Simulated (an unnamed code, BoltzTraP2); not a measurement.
# Band extrema and thermoelectric coefficients of NaFeO2, part 3 of 5

Aim: where do the bands of NaFeO2 have their extrema, how heavy are electrons and holes, and what Seebeck coefficient follows?

unnamed code; DFT PBEsol+U, scalar-relativistic, plane waves, PAW.

So far, gap on the ground-state mesh (eV): step 2 (a first look on a coarse mesh) 1.80; step 3 (relaxation) 1.81. The relaxed cell has a = 3.036, c = 16.084 Å (conventional setting).

## Step 4: Tight relaxation

The runs that follow take small differences, which need a base closer to rest than an ordinary relaxation gives.

Input file input.yaml:

```yaml
crystal:
  lattice:
    - [1.5180411543, 0.8764413016, 5.3612433325]
    - [-1.5180411543, 0.8764413016, 5.3612433325]
    - [0.0, -1.7528831055, 5.3612432504]
  atoms:
    - { symbol: Na, position: [1.0, 0.0, 0.0] }
    - { symbol: Fe, position: [0.5, 0.5, 0.5], spin: 4.38 }
    - { symbol: O, position: [0.765691923, 0.765691923, 0.765691923], spin: 0.33 }
    - { symbol: O, position: [0.234308077, 0.234308077, 0.234308077], spin: 0.33 }
kpoints:
  mp_grid: { grid: [12, 12, 12] }
hamiltonian:
  xc: pbesol
  hubbard: { sites: [{ species: Fe, l: d, u_eff: 5.3 }] }
scf:
  occupations: { method: gaussian, width: 0.02 }
output:
  forces: true
  stress: true
  eigenvalues: true
  populations: true
  write_density: true
  write_potential: true
  elf: true
  volumetric_format: npy
magnetization:
  spin_polarized: true
relax:
  adjacent_minimum: "off"
  f_tol: 0.001
  max_steps: 60
  cell: { stress_tol: 0.01 }
```

Run with:

```sh
> dft run input.yaml --threads 2 --pin off --max-ram 5120MiB --backend cpu --events-out ev --progress --plain --runs-dir out
```

Numbers of over 12 decimals in the logs are rounded to 6 here.

The log of the run:

```text
[...]
Crystal: 4 atoms, lattice volume = 42.798 Å³
Basis set: ecut = 420 eV, 827 PW (Γ), FFT grids on a1−a2, a2, −a2+a3, exchange–correlation on 48×80×48 points (8 copies of the dense FFT grid, shifted against one another)
Bands: 26, of which v1, the nominal top of the filled ones, is band 19 counted from 1 (18 counted from 0)
Symmetry: 12 space group operations
[...]
k-points: 189 of 1728
[...]
Starting moments: Σ|m| = 5.04 μB on 3 of 4 sites
[...]
SCF iter   1: F=—  HF=-7045.327093 eV  |F-HF|=—  |Δ(HF+E_count)|=         —  Δρ=7.16e-2 (↑7.16e-2 ↓5.73e-2)  dr2=2.27e0  dr2_m=1.05e0  M=5.000 μB ∫|m|=5.000 μB  β_m=0.30  ethr=3.10e-3  ⟨swp⟩=5.3  Hψ=38158  notcnv=0
[...]
SCF iter  13: F=-7044.898805 eV  HF=-7044.898805 eV  |F-HF|=2.47e-10  |Δ(HF+E_count)|=   5.17e-9  Δρ=1.55e-6 (↑1.38e-6 ↓1.55e-6)  dr2=6.63e-10  dr2_m=7.23e-10  M=5.000 μB ∫|m|=5.000 μB  ethr=8.89e-11  ⟨swp⟩=4.9  Hψ=47877  notcnv=0
SCF 1 converged in 13 iterations: F = -7044.898805 eV  dr2 = 6.63e-10
[...]
relax step   1: F+E_penalty+E_count = -7044.89880485 eV  Δ(F+E_penalty+E_count) = +0.000e0 eV  max|allowed force component| = 1.438e-4 eV/Å  Δτ_max = 0.0000 Å  P = +0.006 GPa  Ω = 42.798 Å³  (13 SCF iters, dr2 threshold 1.00e-7 eV, accepted)
[...]
SCF iter   1: F=—  HF=-7044.898805 eV  |F-HF|=—  |Δ(HF+E_count)|=         —  Δρ=2.03e-6 (↑1.32e-6 ↓2.03e-6)  dr2=1.27e-9  dr2_m=9.42e-10  M=5.000 μB ∫|m|=5.000 μB  β_m=0.30  ethr=4.02e-8  ⟨swp⟩=3.1  Hψ=65886  notcnv=0
eigensolver tolerance schedule: the retry pair's looser diagonalisation over-reported the residual by 11677.76 of it (diagonalisation noise at 0.18 of the residual, at the tolerance the schedule requests for it); recorded, not acted on — ethr = c·dr2/N_el stays at c = 1.0e-1
[...]
SCF iter   2: F=—  HF=-7044.898805 eV  |F-HF|=—  |Δ(HF+E_count)|=   2.99e-8  Δρ=1.39e-6 (↑1.39e-6 ↓6.61e-7)  dr2=7.72e-10  dr2_m=2.24e-10  M=5.000 μB ∫|m|=5.000 μB  β_m=0.31  ethr=3.44e-12  ⟨swp⟩=3.1  Hψ=21567  notcnv=0
[...]
SCF iter   6: F=-7044.898805 eV  HF=-7044.898805 eV  |F-HF|=1.82e-12  |Δ(HF+E_count)|=  9.09e-13  Δρ=3.32e-8 (↑3.32e-8 ↓2.98e-8)  dr2=1.70e-13  dr2_m=3.57e-13  M=5.000 μB ∫|m|=5.000 μB  ethr=1.00e-12  ⟨swp⟩=4.0  Hψ=29902  notcnv=0
SCF 2 converged in 6 iterations: F = -7044.898805 eV  dr2 = 1.70e-13
relax step   2: F+E_penalty+E_count = -7044.89880485 eV  Δ(F+E_penalty+E_count) = -4.147e-10 eV  max|allowed force component| = 1.454e-4 eV/Å  Δτ_max = 0.0000 Å  P = +0.006 GPa  Ω = 42.798 Å³  stress off target by 6.78e-3 GPa  SCF on the basis re-selected at this cell (its energy is not comparable with the rows above)  (6 SCF iters)
[...]
SCF converged after 6 iterations
Magnetization: 5.0000 μB (21.0000 up, 16.0000 down)
Absolute magnetization: 5.0003 μB (∫|ρ↑−ρ↓|, with the PAW one-centre terms)
[...]
Per-site moments (μB) at R_I (Å): [(0.00799865, 0.976961), (3.982831, 0.851009), (0.301874, 0.851009), (0.301874, 0.851009)]
Free energy (F): -7044.898805 eV
[...]
Internal energy: -7044.898805 eV  (E = F + TS)
E sigma→0 (E₀):  -7044.898805 eV
Fermi energy:    9.554156 eV
[...]
--- Forces (eV/Å), atoms counted from 1 ---
  atom   1  Na     0.00000000    -0.00000000     0.00000000
  atom   2  Fe     0.00000000     0.00000000     0.00000000
  atom   3  O      0.00000000    -0.00000000     0.00014539
  atom   4  O     -0.00000000     0.00000000    -0.00014539
  max |Σ_I F_I| component: 1.16e-18 eV/Å
--- Stress (GPa, compression-positive) ---
        0.005021       0.000000       0.000000
        0.000000       0.005021      -0.000000
        0.000000      -0.000000       0.006777
  P = ⅓ Tr σ = 0.0056 GPa (0.056 kbar)
--- Band table (eV; the first three rows and the last of 378) ---
  k-point 0 ↑: bands = [... 15 lower, 5.0533, 7.2613, 7.4034, 7.4034, 8.5872, 8.5872, 12.0888, 15.7532, ... 3 higher]
  k-point 1 ↑: bands = [... 15 lower, 5.0426, 7.1018, 7.3023, 7.3586, 8.3309, 8.5529, 12.4717, 16.0668, ... 3 higher]
  k-point 2 ↑: bands = [... 15 lower, 4.9805, 6.5252, 7.2029, 7.3742, 7.6867, 8.4877, 13.3855, 16.8019, ... 3 higher]
  k-point 188 ↓: bands = [... 15 lower, 7.8931, 10.7411, 10.7411, 11.2783, 12.1844, 12.1844, 14.8957, 15.0399, ... 3 higher]
Occupation matrices written to <dir>
--- Relaxed structure (1 steps of the walk, 1 accepted, 1 SCFs on fresh bases) ---
[...]
cell:  # Å, volume = 42.7980 Å³
    - [1.518041, 0.876441, 5.361243]
    - [-1.518041, 0.876441, 5.361243]
    - [0.0, -1.752883, 5.361243]
  atoms:
    - { symbol: Na, position: [1.0, 5.551115123125783e-17, 0.0] }
    - { symbol: Fe, position: [0.5, 0.5, 0.5] }
    - { symbol: O, position: [0.765691923, 0.765691923, 0.765691923] }
    - { symbol: O, position: [0.234308077, 0.234308077, 0.234308] }
--- Löwdin populations: 4 sites ---
  site symbol       q [e]    m [muB]
     0     Na      8.2911     0.0114
     1     Fe     14.3834     4.1394
     2      O      7.0547     0.4127
     3      O      7.0547     0.4127
  spilling = 0.005842 (of n_electrons = 37.000000)
```

The job ended after 12 s (2 threads of AMD EPYC 9R45, shared host; peak memory 0.8 GiB).

Little changed from the start: no atom moved by 0.005 Å and no cell edge by 0.1 %.

This step gave:

```yaml
pressure: 0.005606 GPa
```

Spin density in the ac plane of the conventional cell at fractional y = 0.000, with atoms of Na and Fe and O within 0.2 Å of it.

Ten even steps from '0' (0.00 × 1e0 e/Å³) to '9' (6.61 × 1e0 e/Å³), each cell a mean:
```
00000000000000
00000000000000
00000000000000
00000000000000
00000000000000
00000000000000
00000000000000
00000000000000
00000000000000
00000000000000
00000000000000
96300000000137
64100000000024
00000000000000
00000000000000
00000000000000
00000000000000
00000000000000
00000000000000
00000000000000
00000000000000
00000000000000
00000000000000
00000000000000
```
Columns run along a (3.0 Å), rows up along c (16.1 Å), edges of the conventional cell, whose origin can differ from the input's. Atoms in or near the plane, at fractional coordinates: Na at (0.00, 0.00), Fe at (0.00, 0.50), O at (0.00, 0.77), O at (0.00, 0.23).

Electrostatic potential energy in the ac plane of the conventional cell at fractional y = 0.000, with atoms of Na and Fe and O within 0.2 Å of it. With pseudopotentials it is smooth inside the atoms' cores, unlike the true potential.

Ten even steps from '0' (-43 eV) to '9' (12 eV), each cell a mean:
```
23589999999742
99999999999999
99999999999999
99998877789999
67899887889986
01379999999630
67899999999987
99999998999999
99999999999999
99999999999999
66789999999876
00147899986300
01257999997420
88899999999988
99999999999999
99999999999999
99999999999999
45799999999865
01379999999631
88998877789998
99999887889999
99999999999999
88999999999998
01379999998631
```
Columns run along a (3.0 Å; values clipped at the 3rd and 97th percentile), rows up along c (16.1 Å), edges of the conventional cell, whose origin can differ from the input's. Atoms in or near the plane, at fractional coordinates: Na at (0.00, 0.00), Fe at (0.00, 0.50), O at (0.00, 0.77), O at (0.00, 0.23).

Valence density in the ac plane of the conventional cell at fractional y = 0.000, with atoms of Na and Fe and O within 0.2 Å of it. It is the smooth field of the valence electrons, not physical close to the nuclei.

Ten steps, logarithmic in the rise over the least value, from '_' (0 e/Å³) to '@' (21 e/Å³), each cell a mean:
```
%%##++::____________..--**##
________............________
______....::::::::::..______
____......::::::::........__
====--::::..........::::--==
####**==::..____....::==**##
====--::..__________..::--==
______________..____________
______________..____________
________............________
--::::....::::::::::....::--
@@@@##==::..........::++##@@
@@%%**==::..........::==##%%
..........::::::::..........
__________..........________
______________..____________
....______________________..
**++==--..________..::--==++
##**++==::....__....::==**##
----::::....::::::....::::--
______....::::::::......____
________..::::::::::..______
::....____..........____....
@@%%**--..__________..==##%%
```
Columns run along a (3.0 Å), rows up along c (16.1 Å), edges of the conventional cell, whose origin can differ from the input's. Atoms in or near the plane, at fractional coordinates: Na at (0.00, 0.00), Fe at (0.00, 0.50), O at (0.00, 0.77), O at (0.00, 0.23).

## Step 5: Band mesh and path

Transport needs the bands over the whole zone. They are solved at fixed density on 18×18×18 points, with empty bands.

input.yaml, the sections that differ from step 4:

```yaml
kpoints:
  mp_grid: { grid: [12, 12, 12] }
  band_path:
    path:
      - [[0.0, 0.0, 0.0], [0.5, 0.5, 0.5], [0.81551679, 0.18448321, 0.5]]
      - [[0.5, -0.18448321, 0.18448321], [0.5, 0.0, 0.0], [0.0, 0.0, 0.0], [0.34224161, -0.34224161, 0.0]]
      - [[0.65775839, 0.0, 0.34224161], [0.5, 0.0, 0.5], [0.0, 0.0, 0.0]]
    npoints: 8
scf:
  occupations: { method: gaussian, width: 0.01 }
  n_extra_bands: 10
output:
  eigenvalues: true
  populations: true
  boltztrap: { nscf_kmesh: [18, 18, 18] }
checkpoint:
  read: start.run
  write: ck
  compress: false
  write_wavefunctions: false
  write_every: 100000
# crystal, hamiltonian, magnetization: as in step 4
# relax: removed
```

The log of the run:

```text
Warning: checkpoint.read: basis.xc_grid differs: saved 2, current 1 (points along each axis for each point of the dense box; where the key is left out runs that use forces, runs that use the stress, dielectric runs by a finite field, finite-displacement phonons, runs of phonons.displacement_patterns under a GGA or a meta-GGA, phonons by method: dfpt, dielectric runs by the response, runs on support functions, runs on [...]
Warning: checkpoint.read: basis.fft_grid_basis: the saved state records [[1, -1, 0], [0, 1, 0], [0, -1, 1]]; without it this run's FFT boxes would lie on [[1, 0, -1], [0, 1, -1], [0, 0, 1]]; this run lays them on the saved basis, on which the saved density and orbitals are stored
[...]
Crystal: 4 atoms, lattice volume = 42.798 Å³
Basis set: ecut = 420 eV, 827 PW (Γ), FFT grids on a1−a2, a2, −a2+a3
Bands: 29, of which v1, the nominal top of the filled ones, is band 19 counted from 1 (18 counted from 0)
Symmetry: 12 space group operations
[...]
k-points: 189 of 1728
[...]
SCF iter   2: F=-7044.898831 eV  HF=-7044.898831 eV  |F-HF|=1.62e-10  |Δ(HF+E_count)|=   6.72e-9  Δρ=5.15e-7 (↑2.32e-7 ↓5.15e-7)  dr2=2.20e-10  dr2_m=1.16e-11  M=5.000 μB ∫|m|=5.000 μB  ethr=1.00e-12  ⟨swp⟩=4.5  Hψ=31231  notcnv=0
SCF 1 converged in 2 iterations: F = -7044.898831 eV  dr2 = 2.20e-10
[...]
NSCF: frozen V_eff on 59 k-points
[...]
SCF converged after 2 iterations
Magnetization: 5.0000 μB (21.0000 up, 16.0000 down)
Absolute magnetization: 5.0003 μB (∫|ρ↑−ρ↓|, with the PAW one-centre terms)
[...]
Per-site moments (μB) at R_I (Å): [(0.00799853, 0.976961), (3.982832, 0.851009), (0.301873, 0.851009), (0.301873, 0.851009)]
Free energy (F): -7044.898831 eV
[...]
Internal energy: -7044.898831 eV  (E = F + TS)
E sigma→0 (E₀):  -7044.898831 eV
Fermi energy:    9.554202 eV
[...]
--- Band table (eV; the first three rows and the last of 378) ---
  k-point 0 ↑: bands = [... 15 lower, 5.0533, 7.2613, 7.4034, 7.4034, 8.5872, 8.5872, 12.0889, 15.7532, ... 6 higher]
  k-point 1 ↑: bands = [... 15 lower, 5.0426, 7.1018, 7.3023, 7.3586, 8.3309, 8.5529, 12.4718, 16.0668, ... 6 higher]
  k-point 2 ↑: bands = [... 15 lower, 4.9805, 6.5252, 7.2029, 7.3742, 7.6867, 8.4877, 13.3856, 16.8020, ... 6 higher]
  k-point 188 ↓: bands = [... 15 lower, 7.8931, 10.7411, 10.7411, 11.2783, 12.1844, 12.1844, 14.8957, 15.0399, ... 6 higher]
Occupation matrices written to <dir>
--- Löwdin populations: 4 sites ---
  site symbol       q [e]    m [muB]
     0     Na      8.2911     0.0114
     1     Fe     14.3834     4.1394
     2      O      7.0547     0.4127
     3      O      7.0547     0.4127
  spilling = 0.005842 (of n_electrons = 37.000000)
```

It took 11 s on 2 threads; peak memory 1.1 GiB; 21 s of CPU time.

The electronic bands at the labelled points (eV, zero at the Fermi level of the run; # counts the bands kept):

| point | up #3 | up #4 | up #5 | up #6 | down #5 | down #6 | down #7 | down #8 |
| --- | --- | --- | --- | --- | --- | --- | --- | --- |
| Γ | -2.15 | -2.15 | -0.97 | -0.97 | -1.59 | -1.59 | 1.19 | 1.19 |
| halfway | -2.18 | -2.18 | -0.94 | -0.94 | -1.63 | -1.63 | 1.19 | 1.19 |
| T | -2.21 | -2.21 | -0.91 | -0.91 | -1.66 | -1.66 | 1.19 | 1.19 |
| halfway | -3.11 | -2.56 | -1.91 | -1.38 | -2.72 | -2.07 | 1.46 | 1.56 |
| H2 | -3.99 | -3.72 | -1.68 | -1.63 | -3.18 | -3.04 | 1.49 | 1.79 |
| jump to H0 | -3.99 | -3.72 | -1.68 | -1.63 | -3.18 | -3.04 | 1.49 | 1.79 |
| halfway | -3.67 | -3.49 | -1.63 | -1.61 | -3.22 | -3.06 | 1.36 | 1.72 |
| L | -3.44 | -3.38 | -1.72 | -1.08 | -2.94 | -2.82 | 0.99 | 1.74 |
| halfway | -2.74 | -2.63 | -1.98 | -1.10 | -2.31 | -1.85 | 1.11 | 1.76 |
| Γ | -2.15 | -2.15 | -0.97 | -0.97 | -1.59 | -1.59 | 1.19 | 1.19 |
| halfway | -3.50 | -2.44 | -1.69 | -1.53 | -2.80 | -2.01 | 1.51 | 1.63 |
| S0 | -4.02 | -3.80 | -1.68 | -1.64 | -3.18 | -3.10 | 1.49 | 1.80 |
| jump to S2 | -4.02 | -3.80 | -1.68 | -1.64 | -3.18 | -3.10 | 1.49 | 1.80 |
| halfway | -3.67 | -3.21 | -1.48 | -1.45 | -3.12 | -2.72 | 1.23 | 1.70 |
| F | -3.39 | -3.15 | -1.42 | -1.06 | -2.83 | -2.63 | 0.91 | 1.74 |
| halfway | -2.73 | -2.66 | -1.76 | -1.07 | -2.33 | -1.92 | 1.11 | 1.76 |
| Γ | -2.15 | -2.15 | -0.97 | -0.97 | -1.59 | -1.59 | 1.19 | 1.19 |

No band crosses the Fermi level on this path.

## Step 6: Curvature at the band edges

The curvature is taken from levels at small steps around each extremum, in 13 directions and at two step lengths.

input.yaml, the sections that differ from step 5:

```yaml
kpoints:
  mp_grid: { grid: [12, 12, 12] }
output:
  eigenvalues: true
  populations: true
  eigenstates:
    kpoints:
      - [0.0, -0.5, -0.5]
      - [0.00193283, -0.50193283, -0.5]
      - [0.00111592, -0.49888408, -0.50223184]
      - [0.006826147, -0.493173853, -0.493173853]
      - [0.002155792, -0.500577643, -0.501578149]
      - [0.000577643, -0.502155792, -0.498421851]
      - [0.006193532, -0.496539902, -0.495173185]
      - [-0.003460098, -0.506193532, -0.504826815]
      [... 204 more points cut here ...]
# crystal, hamiltonian, scf, magnetization, checkpoint: as in step 5
```

The log of the run:

```text
[...]
Crystal: 4 atoms, lattice volume = 42.798 Å³
Basis set: ecut = 420 eV, 827 PW (Γ), FFT grids on a1−a2, a2, −a2+a3
Bands: 29, of which v1, the nominal top of the filled ones, is band 19 counted from 1 (18 counted from 0)
Symmetry: 12 space group operations
[...]
k-points: 189 of 1728
[...]
SCF iter   2: F=-7044.898831 eV  HF=-7044.898831 eV  |F-HF|=1.62e-10  |Δ(HF+E_count)|=   6.72e-9  Δρ=5.15e-7 (↑2.32e-7 ↓5.15e-7)  dr2=2.20e-10  dr2_m=1.16e-11  M=5.000 μB ∫|m|=5.000 μB  ethr=1.00e-12  ⟨swp⟩=4.5  Hψ=31231  notcnv=0
SCF 1 converged in 2 iterations: F = -7044.898831 eV  dr2 = 2.20e-10
[...]
SCF converged after 2 iterations
Magnetization: 5.0000 μB (21.0000 up, 16.0000 down)
Absolute magnetization: 5.0003 μB (∫|ρ↑−ρ↓|, with the PAW one-centre terms)
[...]
Per-site moments (μB) at R_I (Å): [(0.00799853, 0.976961), (3.982832, 0.851009), (0.301873, 0.851009), (0.301873, 0.851009)]
Free energy (F): -7044.898831 eV
[...]
Internal energy: -7044.898831 eV  (E = F + TS)
E sigma→0 (E₀):  -7044.898831 eV
Fermi energy:    9.554202 eV
[...]
--- Band table (eV; the first three rows and the last of 378) ---
  k-point 0 ↑: bands = [... 15 lower, 5.0533, 7.2613, 7.4034, 7.4034, 8.5872, 8.5872, 12.0889, 15.7532, ... 6 higher]
  k-point 1 ↑: bands = [... 15 lower, 5.0426, 7.1018, 7.3023, 7.3586, 8.3309, 8.5529, 12.4718, 16.0668, ... 6 higher]
  k-point 2 ↑: bands = [... 15 lower, 4.9805, 6.5252, 7.2029, 7.3742, 7.6867, 8.4877, 13.3856, 16.8020, ... 6 higher]
  k-point 188 ↓: bands = [... 15 lower, 7.8931, 10.7411, 10.7411, 11.2783, 12.1844, 12.1844, 14.8957, 15.0399, ... 6 higher]
Occupation matrices written to <dir>
--- Löwdin populations: 4 sites ---
  site symbol       q [e]    m [muB]
     0     Na      8.2911     0.0114
     1     Fe     14.3834     4.1394
     2      O      7.0547     0.4127
     3      O      7.0547     0.4127
  spilling = 0.005842 (of n_electrons = 37.000000)
```

Wall time 5.8 s (2 threads); peak memory 0.72 GiB.

Numbers from this step:

- gap: 1.810 eV
- least direct gap at the extrema: 1.965 eV

Principal masses from central differences at 0.008 and 0.03 1/Å; none where several bands meet, where no mass tensor could be fitted or where the gap at the point is too small for a parabola. Band extrema:

| band | point | k1 | k2 | k3 | valleys in the zone | degeneracy | E - E_VBM (eV) | direct gap there (eV) | m1 (m_e) | m2 (m_e) | m3 (m_e) | DOS mass of one valley (m_e) | conductivity mass (m_e) | non-parabolicity (1/eV) |
| --- | --- | --- | --- | --- | --- | --- | --- | --- | --- | --- | --- | --- | --- | --- |
| conduction | F | 0 | -0.5 | -0.5 | 3 | 1 | 1.81 | 1.965 | 0.881 | 3.36 | 6.64 | 2.7 | 1.89 | - |
| conduction | Γ | 0 | 0 | 0 | 1 | 2 | 2.09 | 2.152 | - | - | - | - | - | - |
| valence | T | -0.5 | -0.5 | -0.5 | 1 | 2 | 0 | 2.092 | - | - | - | - | - | - |
| valence | F | 0 | -0.5 | -0.5 | 3 | 1 | -0.1549 | 1.965 | 0.701 | 18.4 | 53.7 | 8.85 | 2 | - |

Cartesian directions of the cell. Directional masses, by row:

| band | point | branch from the edge | offset from the edge (eV) | m along 100 (m_e) | m along 010 (m_e) | m along 001 (m_e) | m along 110 (m_e) | m along 101 (m_e) | m along 011 (m_e) | m along 111 (m_e) |
| --- | --- | --- | --- | --- | --- | --- | --- | --- | --- | --- |
| conduction | F | 1 | 0 | 2.08 | 1.09 | 5.37 | 3.12 | 3.59 | 1.92 | 4.59 |
| conduction | Γ | 1 | 0 | 3.76 | 3.84 | - | 3.8 | 7.42 | 7.43 | 5.67 |
| conduction | Γ | 2 | 0 | 1.27 | 1.26 | - | 1.26 | 2.51 | 2.51 | 1.89 |
| valence | T | 1 | 0 | 3.41 | 3.23 | 7.82 | 3.25 | 4.48 | 3.79 | 4.41 |
| valence | T | 2 | 0 | 0.489 | 0.471 | 7.82 | 0.491 | 0.975 | 1.02 | 0.745 |
| valence | F | 1 | 0 | 2.58 | 0.926 | 31.6 | 7.48 | 4.45 | 1.77 | 8.65 |

The band alignment (eV, zero at the valence-band maximum):

|  | energy (eV) |
| --- | --- |
| conduction F | 1.81 |
| conduction Γ | 2.09 |
| conduction Γ | 2.09 |
| valence T | 0.00 |
| valence T | 0.00 |
| valence F | -0.15 |

The refined gap is 1.810 eV, within a few meV of the value on the ground-state mesh.

[end of part 3 of 5]

[Launcher and loader lines and one remark on files are left out of these logs.]

[Logs are printed without paths, hosts, clocks, repeated set-up lines and the standing remarks that a program may print on its own settings, such as how far it seeks lower states.]

[Hosts, paths, dates, database ids (printed as entryN), source tags and the programs' standing remarks are cut or masked in the printed files.]
